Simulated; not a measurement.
# GdScGe: which magnetic order is lowest

Wanted: the moments of GdScGe and the energy of each order that was tried.

Program: an electronic-structure code. Level of theory: PBEsol with U = 7.8 eV on Gd f; plane-wave spin-polarised DFT, collinear, default PAW files, self-consistent single point. Results are calculated unless marked as measured.

Report form: the programs' logs are mostly left out.

In doubt: couplings from runs with rigid moments are approximate, which bears on exchange couplings and what follows from them.

## 1. The starting structure

It takes space group I4/mmm (No. 139, tetragonal). Conventional cell: a = 4.253 Å, b = 4.253 Å, c = 15.665 Å, α = 90.00°, β = 90.00°, γ = 90.00°. Nearest to Gd lie 5 Ge at 3.09 to 3.12 Å. Sc has 4 Ge at 2.89 Å and 4 Sc at 3.01 Å nearest. Nearest to Ge lie 4 Sc at 2.89 Å and 5 Gd at 3.09 to 3.12 Å. Farther neighbours are not listed.

## 2. Start 1: ferro ++

The first start has every moment pointing the same way.

Contents of input.yaml:

```yaml
crystal:
  lattice:
    - [-2.126542302, 2.126542302, 7.8325305984]
    - [2.126542302, -2.126542302, 7.8325305984]
    - [2.126542302, 2.126542302, -7.8325305984]
  atoms:
    - { symbol: Gd, position: [0.67811718, 0.67811718, 0.0], spin: 7.0 }
    - { symbol: Gd, position: [0.32188282, 0.32188282, 0.0], spin: 7.0 }
    - { symbol: Sc, position: [0.5, 0.0, 0.5] }
    - { symbol: Sc, position: [0.0, 0.5, 0.5] }
    - { symbol: Ge, position: [0.12484763, 0.12484763, 0.0] }
    - { symbol: Ge, position: [0.87515237, 0.87515237, 0.0] }
magnetization:
  spin_polarized: true
kpoints:
  mp_grid: { grid: [14, 14, 14] }
hamiltonian:
  xc: pbesol
  hubbard:
    sites: [{ species: Gd, l: f, u_eff: 7.8 }]
    projectors: ortho-atomic
scf:
  occupations: { method: fermi_dirac, width: 0.1 }
  lower_state_search: "off"
checkpoint:
  write: ground.run
  compress: false
  write_wavefunctions: false
  write_every: 100000
```

Launch:

```console
$ dft run input.yaml --threads 4 --pin off --max-ram 8192MiB --backend cpu --events-out ev --progress --plain --runs-dir out
```

Run time: 2.7 min. Hardware: 4 threads of Arm Neoverse V2, shared host; peak memory 3.2 GiB.

Site moment by atom:

| atom | site moment (μB) |
| --- | --- |
| Gd1 | 7.28 |
| Gd2 | 7.28 |
| Sc3 | 0.11 |
| Sc4 | 0.11 |
| Ge5 | -0.06 |
| Ge6 | -0.06 |

The run ends ferromagnetic, with moments up to 7.28 μB.

## 3. Run 2 (antiferro +−)

Now an order with opposed moments, at the same cutoff and smearing.

input.yaml: that of step 2 with these lines changed.

```diff
@@ -7,3 +7,3 @@
     - { symbol: Gd, position: [0.67811718, 0.67811718, 0.0], spin: 7.0 }
-    - { symbol: Gd, position: [0.32188282, 0.32188282, 0.0], spin: 7.0 }
+    - { symbol: Gd, position: [0.32188282, 0.32188282, 0.0], spin: -7.0 }
     - { symbol: Sc, position: [0.5, 0.0, 0.5] }
```

Wall time 3.1 min (4 threads); peak memory 3.4 GiB.

Site moment by atom:

| atom | site moment (μB) |
| --- | --- |
| Gd1 | 7.13 |
| Gd2 | -7.13 |
| Sc3 | 0.00 |
| Sc4 | 0.00 |
| Ge5 | -0.03 |
| Ge6 | 0.03 |

The run ends antiferromagnetic, with moments up to 7.13 μB, 26.9 meV an atom above the first run in free energy.

## 4. Start 3: antiferro q=(0,1/2,0) +−−+

Wavevectors q are in fractions of the reciprocal vectors of the first cell as typed.

The cell is doubled to 12 atoms to hold this order.

input.yaml, the sections that differ from step 3:

```yaml
crystal:
  lattice:
    - [-2.126542302, 2.126542302, 7.8325305984]
    - [4.253084604, -4.253084604, 15.6650611968]
    - [2.126542302, 2.126542302, -7.8325305984]
  atoms:
    - { symbol: Gd, position: [0.67811718, 0.33905859, 0.0], spin: 7.0 }
    - { symbol: Gd, position: [0.67811718, 0.83905859, 0.0], spin: -7.0 }
    - { symbol: Gd, position: [0.32188282, 0.16094141, 0.0], spin: -7.0 }
    - { symbol: Gd, position: [0.32188282, 0.66094141, 0.0], spin: 7.0 }
    - { symbol: Sc, position: [0.5, 0.0, 0.5] }
    - { symbol: Sc, position: [0.5, 0.5, 0.5] }
    - { symbol: Sc, position: [0.0, 0.25, 0.5] }
    - { symbol: Sc, position: [0.0, 0.75, 0.5] }
    - { symbol: Ge, position: [0.12484763, 0.062423815, 0.0] }
    - { symbol: Ge, position: [0.12484763, 0.562423815, 0.0] }
    - { symbol: Ge, position: [0.87515237, 0.437576185, 0.0] }
    - { symbol: Ge, position: [0.87515237, 0.937576185, 0.0] }
kpoints:
  mp_grid: { grid: [14, 7, 14] }
# magnetization, hamiltonian, scf, checkpoint: as in step 3
```

Run time: 24 s. Hardware: 4 threads; peak memory 4.9 GiB.

The program refused the input before any cycle.

The program's message: “Error: memory limit exceeded: the `cold-start seed` phase needs 12.38 GiB against the run's memory maximum of 8.00 GiB; largest carriers: wavefunctions 7.37 GiB, hubbard atomic tables 4.42 GiB, unmode …”

The program's reason: memory limit exceeded: the `cold-start seed` phase needs 12.38 GiB against the run's memory maximum of 8.00 GiB.

## 5. Run 4 (antiferro q=(0,1/2,0) +−+−)

The cell is doubled to 12 atoms to hold this order.

input.yaml: that of step 4 with these lines changed.

```diff
@@ -8,4 +8,4 @@
     - { symbol: Gd, position: [0.67811718, 0.83905859, 0.0], spin: -7.0 }
-    - { symbol: Gd, position: [0.32188282, 0.16094141, 0.0], spin: -7.0 }
-    - { symbol: Gd, position: [0.32188282, 0.66094141, 0.0], spin: 7.0 }
+    - { symbol: Gd, position: [0.32188282, 0.16094141, 0.0], spin: 7.0 }
+    - { symbol: Gd, position: [0.32188282, 0.66094141, 0.0], spin: -7.0 }
     - { symbol: Sc, position: [0.5, 0.0, 0.5] }
```

Run time: 25 s. Hardware: 4 threads; peak memory 4.9 GiB.

The input was rejected at the start.

The program's message: “Error: memory limit exceeded: the `cold-start seed` phase needs 12.38 GiB against the run's memory maximum of 8.00 GiB; largest carriers: wavefunctions 7.37 GiB, hubbard atomic tables 4.42 GiB, unmode …”

The program's reason: memory limit exceeded: the `cold-start seed` phase needs 12.38 GiB against the run's memory maximum of 8.00 GiB.

## 6. Order 5, typed as antiferro q=(1/2,1/2,1/2) +−−+

A self-consistent run from these starting moments shows which magnetic state they lead to.

This order needs a doubled cell of 12 atoms.

input.yaml, the sections that differ from step 5:

```yaml
crystal:
  lattice:
    - [-4.253084604, 4.253084604, 15.6650611968]
    - [0.0, 0.0, 15.6650611968]
    - [0.0, 4.253084604, 0.0]
  atoms:
    - { symbol: Gd, position: [0.0, 0.67811718, 0.0], spin: 7.0 }
    - { symbol: Gd, position: [0.5, 0.67811718, 0.0], spin: -7.0 }
    - { symbol: Gd, position: [0.0, 0.32188282, 0.0], spin: -7.0 }
    - { symbol: Gd, position: [0.5, 0.32188282, 0.0], spin: 7.0 }
    - { symbol: Sc, position: [0.0, 0.0, 0.5] }
    - { symbol: Sc, position: [0.5, 0.0, 0.5] }
    - { symbol: Sc, position: [0.5, 0.5, 0.5] }
    - { symbol: Sc, position: [0.0, 0.5, 0.5] }
    - { symbol: Ge, position: [0.0, 0.12484763, 0.0] }
    - { symbol: Ge, position: [0.5, 0.12484763, 0.0] }
    - { symbol: Ge, position: [0.0, 0.87515237, 0.0] }
    - { symbol: Ge, position: [0.5, 0.87515237, 0.0] }
kpoints:
  mp_grid: { grid: [7, 14, 14] }
# magnetization, hamiltonian, scf, checkpoint: as in step 5
```

Run time: 3 min. Hardware: 4 threads; peak memory 6.4 GiB; 12 min of CPU time.

The run ends antiferromagnetic, with moments up to 7.27 μB, 3.76 meV an atom above the first run in free energy.

## 7. Run 6 (antiferro q=(1/2,1/2,1/2) +−+−)

The cell is doubled to 12 atoms to hold this order.

input.yaml: that of step 6 with these lines changed.

```diff
@@ -8,4 +8,4 @@
     - { symbol: Gd, position: [0.5, 0.67811718, 0.0], spin: -7.0 }
-    - { symbol: Gd, position: [0.0, 0.32188282, 0.0], spin: -7.0 }
-    - { symbol: Gd, position: [0.5, 0.32188282, 0.0], spin: 7.0 }
+    - { symbol: Gd, position: [0.0, 0.32188282, 0.0], spin: 7.0 }
+    - { symbol: Gd, position: [0.5, 0.32188282, 0.0], spin: -7.0 }
     - { symbol: Sc, position: [0.0, 0.0, 0.5] }
```

It took 3.1 min on 4 threads; peak memory 6.4 GiB; 12 min of CPU time.

The run ends antiferromagnetic, with moments up to 7.14 μB, 25.8 meV an atom above the first run in free energy.

## 8. Ranking

Lowest of the starts tried; no proof of the ground state. Ranking, by row:

| typed order | final state | order kept | energy over the lowest (meV an atom) | energy (meV a magnetic atom) | largest moment (μB) | net moment (μB a cell) | atoms |
| --- | --- | --- | --- | --- | --- | --- | --- |
| ferro ++ | ferromagnetic | yes | 0 | 0 | 7.279 | 15.68 | 6 |
| antiferro q=(1/2,1/2,1/2) +--+ | antiferromagnetic | yes | 3.756 | 11.27 | 7.269 | 0 | 12 |
| antiferro q=(1/2,1/2,1/2) +-+- | antiferromagnetic | yes | 25.82 | 77.46 | 7.136 | 0 | 12 |
| antiferro +- | antiferromagnetic | yes | 26.88 | 80.63 | 7.129 | 0 | 6 |

## 9. Do the couplings give these energies?

Couplings from a run on the lowest state (rigid moments), the nearest shells, then any above a tenth of the largest J:

| pair | distance (Å) | mean J (meV) | range within the shell (meV) |
| --- | --- | --- | --- |
| Gd–Gd | 3.76 | 11.0 | 0 |
| Gd–Gd | 4.25 | 3.33 | 0 |
| Gd–Gd | 5.58 | 0.492 | 0 |
| Gd–Gd | 6.01 | 0.357 | 0 |
| Gd–Gd | 7.02 | 0.354 | 0 |
| Gd–Gd | 7.09 | 0.246 | 0 |
| Gd–Gd | 8.20 | -0.0129 | 0 |
| Gd–Gd | 8.39 | -0.00214 | 0 |

With E = −Σ J e·e over ordered pairs, summed pair by pair out to 11.74 Å, the orders cost (meV a magnetic atom):

| typed order | self-consistent | from the couplings |
| --- | --- | --- |
| ferro ++ | 0.0 | 0.0 |
| antiferro q=(1/2,1/2,1/2) +--+ | 11.3 | 3.9 |
| antiferro q=(1/2,1/2,1/2) +-+- | 77.5 | 94.2 |
| antiferro +- | 80.6 | 95.6 |

## 10. What came out

| Item | Value |
| --- | --- |
| lowest state found | ferromagnetic (typed ferro ++) |
| largest site moment in that state | 7.28 μB |
| net moment a cell in that state | 15.7 μB |
| next state | antiferromagnetic, 11.3 meV a magnetic atom higher |

In words: Of the runs that finished, the ferromagnetic state from the start «ferro ++» lies lowest, with moments up to 7.28 μB, 11 meV a magnetic atom below the next, an antiferromagnetic state. The moments on Gd change by no more than 3 % between the orders, so they keep their size. The couplings rank the orders as the self-consistent runs do; the largest miss is 16.7 meV, on an order at 77.5 meV. Not in the ranking, since the run did not finish: «antiferro q=(0,1/2,0) +−−+» and «antiferro q=(0,1/2,0) +−+−». These are free energies at a smearing of 0.1 eV; extrapolated to zero width the step to the next state is 18.6 meV a magnetic atom.

Caveats: Only free energies at a smearing of 0.1 eV are compared; with states at the Fermi level the differences shift at zero width. Only 4 distinct end states were reached, which is no proof of the ground state: further patterns and wavevectors are not in the ranking. The cell is a computed entry of a database, at its computed volume; whether it is the phase that this substance takes at low temperature was not checked, so the results belong to this structure alone. The program's own search for lower states was off in the run that this rests on. The 4f shell is half filled, so it carries no orbital moment to first order.

[Logs and program files are shortened in this print: banners, set-up blocks, solver, clock and traceback lines can be left out without a mark of their own.]

[Logs are printed without paths, hosts, clocks, repeated set-up lines and the standing remarks that a program may print on its own settings, such as how far it seeks lower states.]

[Hosts, paths, dates, database ids (printed as entryN), source tags and the programs' standing remarks are cut or masked in the printed files.]

[Where a cell is said to come from a database of computed structures, the database is the Materials Project.]
